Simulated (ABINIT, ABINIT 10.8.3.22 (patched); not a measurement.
**A GW run on MgO (Fm-3m) in ABINIT, with inputs changed**

What do changed inputs do to GW on MgO (Fm-3m)?

Method: PBEsol and many-body steps on it, plane waves, in ABINIT 10.8.3.22 (patched build).

**1. Starting point**

It takes space group Fm-3m (No. 225, cubic). The conventional cell has a = 4.194 Å, b = 4.194 Å, c = 4.194 Å, α = 90.00°, β = 90.00°, γ = 90.00°. Mg has 6 O at 2.10 Å nearest. Nearest to O lie 6 Mg at 2.10 Å. Farther neighbours and most contacts between anions are not listed.

As a file:

```cif
data_structure
_symmetry_space_group_name_H-M 'P 1'
_symmetry_Int_Tables_number 1
_cell_length_a 2.9656
_cell_length_b 2.9656
_cell_length_c 2.9656
_cell_angle_alpha 60.000
_cell_angle_beta 60.000
_cell_angle_gamma 60.000
_cell_volume 18.44
loop_
_atom_site_label
_atom_site_type_symbol
_atom_site_fract_x
_atom_site_fract_y
_atom_site_fract_z
_atom_site_occupancy
Mg1 Mg 0.00000 0.00000 0.00000 1
O2 O 0.50000 0.50000 0.50000 1
```

The cell and positions are those that the Materials Project relaxed with its own functionals (PBE, PBE+U or r2SCAN), kept fixed.

**2. Screening, 4×4×4 mesh, 19 bands, screening to 108.8 eV**

This step: ABINIT 10.8.3.22 (patched build); RPA screening on PBEsol, plane waves, norm-conserving pseudopotentials.

The RPA dielectric matrix is built and inverted for each q.

run.abi

```
acell 3*1.0 Angstrom
rprim 
  -0.000000000000 2.097001392700 2.097001392700
  2.097001392700 0.000000000000 2.097001392700
  2.097001392700 2.097001392700 0.000000000000
ntypat 2
znucl 12 8
natom 2
typat 1 2
xred 
  0.000000000000 0.000000000000 0.000000000000
  0.500000000000 0.500000000000 0.500000000000
pp_dirpath "pseudos"
pseudos "Mg.upf, O.upf"
ecut 38
ngkpt 4 4 4
nshiftk 1
shiftk 0 0 0
kptopt 1
chksymbreak 0
istwfk *1
occopt 1
irdwfk 1
optdriver 3
nband 19
ecuteps 4
inclvkb 2
awtr 1
symchi 1
indata_prefix "in"
outdata_prefix "out"
tmpdata_prefix "tmp"
```

Run with:

```bash
abinit run.abi > log
```

Log:

```text
.Version 10.8.3.22 of ABINIT. v10.8.2 released Aug 2026.

 Symmetries : space group Fm -3 m (#225); Bravais cF (face-center cubic)
[... echo of the input left out ...]
== DATASET  1 ==================================================================
-   mpi_nproc: 1, omp_nthreads: -1 (-1 if OMP is not activated)

--- !DatasetInfo
iteration_state: {dtset: 1, }
dimensions: {natom: 2, nkpt: 8, mband: 19, nsppol: 1, nspinor: 1, nspden: 1, mpw: 1411, }
cutoff_energies: {ecut:  38.0, pawecutdg:  -1.0, }
electrons: {nelect:   1.60000000E+01, charge:   0.00000000E+00, occopt:   1.00000000E+00, tsmear:   1.00000000E-02, }

 SCREENING: Calculation of the susceptibility and dielectric matrices

 Based on a program developped by R.W. Godby, V. Olevano, G. Onida, and L. Reining.
 Incorporated in ABINIT by V. Olevano, G.-M. Rignanese, and M. Torrent.
.Using double precision arithmetic ; gwpc =  8

[... cell and pseudopotentials left out ...]
--------------------------------------------------------------------------------

 ==== K-mesh for the wavefunctions ====
 Number of points in the irreducible wedge :     8
[... list of points left out ...]
 Together with 48 symmetry operations and time-reversal symmetry
 yields    64 points in the full Brillouin Zone.

 ==== Q-mesh for the screening function ====
 Number of points in the irreducible wedge :     8
[... list of points left out ...]
 Together with 48 symmetry operations and time-reversal symmetry
 yields    64 points in the full Brillouin Zone.

 setmesh: FFT mesh size selected  =    24x   24x   24
          total number of points  =        13824

 vcoul_init : cutoff-mode = AUXILIARY_FUNCTION
 q-points for optical limit:   1
     1)      0.000010    0.000020    0.000030

- screening: taking advantage of time-reversal symmetry
- Maximum band index for partially occupied states nbvw = 8
- Remaining bands to be divided among processors   nbcw = 11
- Number of bands treated by each node ~11

 Number of electrons calculated from density =   16.0000; Expected =   16.0000
 average of density, n =  0.128557
 r_s =    1.2291
 omega_plasma =   34.5863 [eV]

 calculating chi0 at frequencies [eV] :
  1    0.000000E+00    0.000000E+00
  2    0.000000E+00    3.458631E+01

--------------------------------------------------------------------------------
  q-point number  1        q = ( 0.000000, 0.000000, 0.000000) [r.l.u.]
--------------------------------------------------------------------------------
[... chi0 elements left out ...]
 For q-point:  0.000010 0.000020 0.000030
  dielectric constant =   3.2372
  dielectric constant without local fields =   3.4266

  Average fulfillment of the sum rule on Im[epsilon] for q-point    1 :     16.28  [%]
[... wings left out ...]
  q-point number  2        q = ( 0.250000, 0.000000, 0.000000) [r.l.u.]
--------------------------------------------------------------------------------
[... chi0 elements left out ...]
  Average fulfillment of the sum rule on Im[epsilon] for q-point    2 :     37.11  [%]

 [... 6 further q-points ...]
```

It took 4.2 s on 1 MPI rank of AMD EPYC 7R32 (Zen 2), shared host; peak memory 0.1 GiB.

This step gave:

```yaml
eps_infinity_with_local_fields_on_this_mesh_along_the_program_s_q_direction: 3.237
the_same_without_local_fields: 3.427
plasma_frequency: 34.59 eV
plane_waves_in_the_screening_matrix: 59
```

Local fields lower ε∞ by 6 %. On a Γ-centred mesh this coarse the value itself is usually too large, while a short band sum pulls it down.

**3. Base**

The self-energy is evaluated for the states that the input lists, and the levels follow from it, in one-shot runs by the linearised quasiparticle equation.

This step: G0W0 on PBEsol, plane waves, norm-conserving pseudopotentials.

Changes to run.abi since step 2:

```diff
@@ -23,8 +23,15 @@
 irdwfk 1
-optdriver 3
+optdriver 4
 nband 19
+gwcalctyp 0
+ecutsigx 38
+symsigma 1
+nkptgw 1
+kptgw 
+  0.0000000000 0.0000000000 0.0000000000
+bdgw 
+  6 12
 ecuteps 4
-inclvkb 2
-awtr 1
-symchi 1
+irdscr 1
+ppmodel 1
 indata_prefix "in"
```

Run with:

```bash
abinit run.abi > log
```

Log:

```text
.Version 10.8.3.22 of ABINIT. v10.8.2 released Aug 2026.

 Symmetries : space group Fm -3 m (#225); Bravais cF (face-center cubic)
[... echo of the input left out ...]
== DATASET  1 ==================================================================
-   mpi_nproc: 1, omp_nthreads: -1 (-1 if OMP is not activated)

--- !DatasetInfo
iteration_state: {dtset: 1, }
dimensions: {natom: 2, nkpt: 8, mband: 19, nsppol: 1, nspinor: 1, nspden: 1, mpw: 1411, }
cutoff_energies: {ecut:  38.0, pawecutdg:  -1.0, }
electrons: {nelect:   1.60000000E+01, charge:   0.00000000E+00, occopt:   1.00000000E+00, tsmear:   1.00000000E-02, }

 SIGMA: Calculation of the GW corrections

 Based on a program developped by R.W. Godby, V. Olevano, G. Onida, and L. Reining.
 Incorporated in ABINIT by V. Olevano, G.-M. Rignanese, and M. Torrent.
.Using double precision arithmetic ; gwpc =  8

[... cell and pseudopotentials left out ...]
--------------------------------------------------------------------------------

 ==== K-mesh for the wavefunctions ====
 Number of points in the irreducible wedge :     8
[... list of points left out ...]
 Together with 48 symmetry operations and time-reversal symmetry
 yields    64 points in the full Brillouin Zone.

 ==== Q-mesh for screening function ====
 Number of points in the irreducible wedge :     8
[... list of points left out ...]
 Together with 48 symmetry operations and time-reversal symmetry
 yields    64 points in the full Brillouin Zone.

 vcoul_init : cutoff-mode = AUXILIARY_FUNCTION
 q-points for optical limit:   1
     1)      0.000010    0.000020    0.000030
 setmesh: FFT mesh size selected  =    32x   32x   32
          total number of points  =        32768

 Number of electrons calculated from density =   16.0000; Expected =   16.0000
 average of density, n =  0.128557
 r_s =    1.2291
 omega_plasma =   34.5863 [eV]

 === KS Band Gaps ===
  >>>> For spin  1
   Minimum direct gap =   4.7906 [eV], located at k-point      :   0.0000  0.0000  0.0000
   Fundamental gap    =   4.7906 [eV], Top of valence bands at :   0.0000  0.0000  0.0000
                                       Bottom of conduction at :   0.0000  0.0000  0.0000
 SIGMA fundamental parameters:
 PLASMON POLE MODEL  1
 number of plane-waves for SigmaX                 1411
 number of plane-waves for SigmaC and W             59
 number of plane-waves for wavefunctions          1411
 number of bands                                    19
 number of independent spin polarizations            1
 number of spinorial components                      1
 number of k-points in IBZ                           8
 number of q-points in IBZ                           8
 number of symmetry operations                      48
 number of k-points in BZ                           64
 number of q-points in BZ                           64
 number of frequencies for dSigma/dE                 9
 frequency step for dSigma/dE [eV]                0.25
 number of omega for Sigma on real axis              0
 max omega for Sigma on real axis  [eV]           0.00
 zcut for avoiding poles [eV]                     0.10

 EPSILON^-1 parameters (SCR file):
 dimension of the eps^-1 matrix on file             59
 dimension of the eps^-1 matrix used                59
 number of plane-waves for wavefunctions          1411
 number of bands                                    19
 number of q-points in IBZ                           8
 number of frequencies                               2
 number of real frequencies                          1
 number of imag frequencies                          1

 matrix elements of self-energy operator (all in [eV])

 Perturbative Calculation

--- !SelfEnergy_ee
iteration_state: {dtset: 1, }
kpoint     : [   0.000,    0.000,    0.000, ]
spin       : 1
KS_gap     :    4.791
QP_gap     :    7.207
Delta_QP_KS:    2.417
data: !SigmaeeData |
     Band     E0 <VxcDFT>   SigX SigC(E0)      Z dSigC/dE  Sig(E)    E-E0       E
        6   4.726 -19.932 -25.529   4.670   0.807  -0.239 -20.681  -0.749   3.977
        7   4.726 -19.932 -25.529   4.670   0.807  -0.239 -20.681  -0.749   3.977
        8   4.726 -19.932 -25.529   4.670   0.807  -0.239 -20.681  -0.749   3.977
        9   9.517 -13.775  -8.863  -2.960   0.854  -0.170 -12.107   1.667  11.184
       10  20.587  -9.931  -3.721  -3.615   0.866  -0.155  -7.684   2.247  22.834
       11  20.587  -9.931  -3.721  -3.615   0.866  -0.155  -7.684   2.247  22.834
       12  20.587  -9.931  -3.721  -3.615   0.866  -0.155  -7.684   2.247  22.834

== END DATASET(S) ==============================================================
================================================================================

 -outvars: echo values of variables after computation  --------
           etotal      0.0000000000E+00
            nband          19
             nkpt           8
          spgroup         225
 [... the other variables as echoed above ...]

 Calculation completed.
```

The job ended after 2.4 s (1 MPI rank; peak memory 0.11 GiB).

Numbers from this step:

* G0W0 gap on the points computed: 7.207 eV
* starting gap on the mesh: 4.791 eV
* k of the valence top: 0, 0, 0
* k of the conduction bottom: 0, 0, 0
* Z at the valence top: 0.807
* Z at the conduction bottom: 0.854
* least direct G0W0 gap on the computed points: 7.207 eV

The gap on the mesh goes from 4.79 eV to 7.21 eV, a correction of +2.42 eV.

**4. Scissors in G**

Changes to run.abi since step 3:

```diff
@@ -36,2 +36,3 @@
 ppmodel 1
+mbpt_sciss 1.0 eV
 indata_prefix "in"
```

Run with:

```bash
abinit run.abi > log
```

Log:

```text
.Version 10.8.3.22 of ABINIT. v10.8.2 released Aug 2026.

 Symmetries : space group Fm -3 m (#225); Bravais cF (face-center cubic)
[... echo of the input left out ...]
== DATASET  1 ==================================================================
-   mpi_nproc: 1, omp_nthreads: -1 (-1 if OMP is not activated)

--- !DatasetInfo
iteration_state: {dtset: 1, }
dimensions: {natom: 2, nkpt: 8, mband: 19, nsppol: 1, nspinor: 1, nspden: 1, mpw: 1411, }
cutoff_energies: {ecut:  38.0, pawecutdg:  -1.0, }
electrons: {nelect:   1.60000000E+01, charge:   0.00000000E+00, occopt:   1.00000000E+00, tsmear:   1.00000000E-02, }

 SIGMA: Calculation of the GW corrections

 Based on a program developped by R.W. Godby, V. Olevano, G. Onida, and L. Reining.
 Incorporated in ABINIT by V. Olevano, G.-M. Rignanese, and M. Torrent.
.Using double precision arithmetic ; gwpc =  8

[... cell and pseudopotentials left out ...]
--------------------------------------------------------------------------------

 ==== K-mesh for the wavefunctions ====
 Number of points in the irreducible wedge :     8
[... list of points left out ...]
 Together with 48 symmetry operations and time-reversal symmetry
 yields    64 points in the full Brillouin Zone.

 ==== Q-mesh for screening function ====
 Number of points in the irreducible wedge :     8
[... list of points left out ...]
 Together with 48 symmetry operations and time-reversal symmetry
 yields    64 points in the full Brillouin Zone.

 vcoul_init : cutoff-mode = AUXILIARY_FUNCTION
 q-points for optical limit:   1
     1)      0.000010    0.000020    0.000030
 setmesh: FFT mesh size selected  =    32x   32x   32
          total number of points  =        32768

 Number of electrons calculated from density =   16.0000; Expected =   16.0000
[...]
number of frequencies for dSigma/dE                 9
 frequency step for dSigma/dE [eV]                0.25
 number of omega for Sigma on real axis              0
 max omega for Sigma on real axis  [eV]           0.00
 zcut for avoiding poles [eV]                     0.10
 scissor energy [eV]                              1.00

 EPSILON^-1 parameters (SCR file):
 dimension of the eps^-1 matrix on file             59
 dimension of the eps^-1 matrix used                59
 number of plane-waves for wavefunctions          1411
 number of bands                                    19
 number of q-points in IBZ                           8
 number of frequencies                               2
 number of real frequencies                          1
 number of imag frequencies                          1

 matrix elements of self-energy operator (all in [eV])

 Perturbative Calculation

--- !SelfEnergy_ee
iteration_state: {dtset: 1, }
kpoint     : [   0.000,    0.000,    0.000, ]
spin       : 1
KS_gap     :    4.791
QP_gap     :    7.308
Delta_QP_KS:    2.518
data: !SigmaeeData |
     Band     E0 <VxcDFT>   SigX SigC(E0)      Z dSigC/dE  Sig(E)    E-E0       E
        6   4.726 -19.932 -25.529   4.697   0.808  -0.237 -20.659  -0.728   3.998
        7   4.726 -19.932 -25.529   4.697   0.808  -0.237 -20.659  -0.728   3.998
        8   4.726 -19.932 -25.529   4.697   0.808  -0.237 -20.659  -0.728   3.998
        9   9.517 -13.775  -8.863  -2.989   0.855  -0.169 -11.985   1.790  11.306
       10  20.587  -9.931  -3.721  -3.621   0.866  -0.155  -7.555   2.376  22.963
       11  20.587  -9.931  -3.721  -3.621   0.866  -0.155  -7.555   2.376  22.963
       12  20.587  -9.931  -3.721  -3.621   0.866  -0.155  -7.555   2.376  22.963

== END DATASET(S) ==============================================================
================================================================================

 -outvars: echo values of variables after computation  --------
           etotal      0.0000000000E+00
            nband          19
             nkpt           8
          spgroup         225
 [... the other variables as echoed above ...]

 Calculation completed.
```

Wall time 2.4 s (1 MPI rank); peak memory 0.11 GiB.

Numbers from this step:

| Property | Result |
| --- | --- |
| G0W0 gap on the points computed | 7.308 eV |
| starting gap on the mesh | 4.791 eV |
| k of the valence top | 0, 0, 0 |
| k of the conduction bottom | 0, 0, 0 |
| Z at the valence top | 0.808 |
| Z at the conduction bottom | 0.855 |
| least direct G0W0 gap on the computed points | 7.308 eV |

**5. Exchange cutoff**

Changes to run.abi since step 4:

```diff
@@ -26,3 +26,3 @@
 gwcalctyp 0
-ecutsigx 38
+ecutsigx 11.4
 symsigma 1
@@ -36,3 +36,2 @@
 ppmodel 1
-mbpt_sciss 1.0 eV
 indata_prefix "in"
```

Run with:

```bash
abinit run.abi > log
```

Log:

```text
.Version 10.8.3.22 of ABINIT. v10.8.2 released Aug 2026.

 Symmetries : space group Fm -3 m (#225); Bravais cF (face-center cubic)
[... echo of the input left out ...]
== DATASET  1 ==================================================================
-   mpi_nproc: 1, omp_nthreads: -1 (-1 if OMP is not activated)

--- !DatasetInfo
iteration_state: {dtset: 1, }
dimensions: {natom: 2, nkpt: 8, mband: 19, nsppol: 1, nspinor: 1, nspden: 1, mpw: 1411, }
cutoff_energies: {ecut:  38.0, pawecutdg:  -1.0, }
electrons: {nelect:   1.60000000E+01, charge:   0.00000000E+00, occopt:   1.00000000E+00, tsmear:   1.00000000E-02, }

 SIGMA: Calculation of the GW corrections

 Based on a program developped by R.W. Godby, V. Olevano, G. Onida, and L. Reining.
 Incorporated in ABINIT by V. Olevano, G.-M. Rignanese, and M. Torrent.
.Using double precision arithmetic ; gwpc =  8

[... cell and pseudopotentials left out ...]
--------------------------------------------------------------------------------

 ==== K-mesh for the wavefunctions ====
 Number of points in the irreducible wedge :     8
[... list of points left out ...]
 Together with 48 symmetry operations and time-reversal symmetry
 yields    64 points in the full Brillouin Zone.

 ==== Q-mesh for screening function ====
 Number of points in the irreducible wedge :     8
[... list of points left out ...]
 Together with 48 symmetry operations and time-reversal symmetry
 yields    64 points in the full Brillouin Zone.

 vcoul_init : cutoff-mode = AUXILIARY_FUNCTION
 q-points for optical limit:   1
     1)      0.000010    0.000020    0.000030
 setmesh: FFT mesh size selected  =    24x   24x   24
          total number of points  =        13824

 Number of electrons calculated from density =   16.0000; Expected =   16.0000
[...]
number of q-points in BZ                           64
 number of frequencies for dSigma/dE                 9
 frequency step for dSigma/dE [eV]                0.25
 number of omega for Sigma on real axis              0
 max omega for Sigma on real axis  [eV]           0.00
 zcut for avoiding poles [eV]                     0.10

 EPSILON^-1 parameters (SCR file):
 dimension of the eps^-1 matrix on file             59
 dimension of the eps^-1 matrix used                59
 number of plane-waves for wavefunctions          1411
 number of bands                                    19
 number of q-points in IBZ                           8
 number of frequencies                               2
 number of real frequencies                          1
 number of imag frequencies                          1

 matrix elements of self-energy operator (all in [eV])

 Perturbative Calculation

--- !SelfEnergy_ee
iteration_state: {dtset: 1, }
kpoint     : [   0.000,    0.000,    0.000, ]
spin       : 1
KS_gap     :    4.791
QP_gap     :    7.140
Delta_QP_KS:    2.350
data: !SigmaeeData |
     Band     E0 <VxcDFT>   SigX SigC(E0)      Z dSigC/dE  Sig(E)    E-E0       E
        6   4.726 -19.932 -25.216   4.670   0.807  -0.239 -20.428  -0.496   4.229
        7   4.726 -19.932 -25.216   4.670   0.807  -0.239 -20.428  -0.497   4.229
        8   4.726 -19.932 -25.216   4.670   0.807  -0.239 -20.428  -0.496   4.229
        9   9.517 -13.775  -8.646  -2.960   0.854  -0.170 -11.922   1.853  11.370
       10  20.587  -9.931  -3.704  -3.615   0.866  -0.155  -7.669   2.262  22.849
       11  20.587  -9.931  -3.704  -3.615   0.866  -0.155  -7.669   2.262  22.849
       12  20.587  -9.931  -3.704  -3.615   0.866  -0.155  -7.669   2.262  22.849

== END DATASET(S) ==============================================================
================================================================================

 -outvars: echo values of variables after computation  --------
           etotal      0.0000000000E+00
            nband          19
             nkpt           8
          spgroup         225
 [... the other variables as echoed above ...]

 Calculation completed.
```

The job ended after 2.3 s (1 MPI rank; peak memory 0.1 GiB).

This step gave:

```
G0W0 gap on the points computed              : 7.141 eV
starting gap on the mesh                     : 4.791 eV
k of the valence top                         : 0, 0, 0
k of the conduction bottom                   : 0, 0, 0
Z at the valence top                         : 0.807
Z at the conduction bottom                   : 0.854
least direct G0W0 gap on the computed points : 7.141 eV
```

(Part 1 of 2 ends here.)

[Paths, hosts, dates, memory and timing lines, banners, echoed tables and standing remarks are left out of the program output.]

[Logs are printed without paths, hosts, clocks, repeated set-up lines and the standing remarks that a program may print on its own settings, such as how far it seeks lower states.]

[Runs of the session that timed out or met a known fault of the program may be left out.]

[Hosts, paths, dates, database ids (printed as entryN), source tags and the programs' standing remarks are cut or masked in the printed files.]

[G0W0 gaps are taken among the corrected bands and points alone; a level outside them can change the order at an edge.]

[Where the unnamed code stands beside ABINIT at settings called matched, ABINIT's density can come from a denser mesh and the files from another edition; pairs whose starting gaps differed by over 0.03 eV were left out, so agreement reads better than it is.]
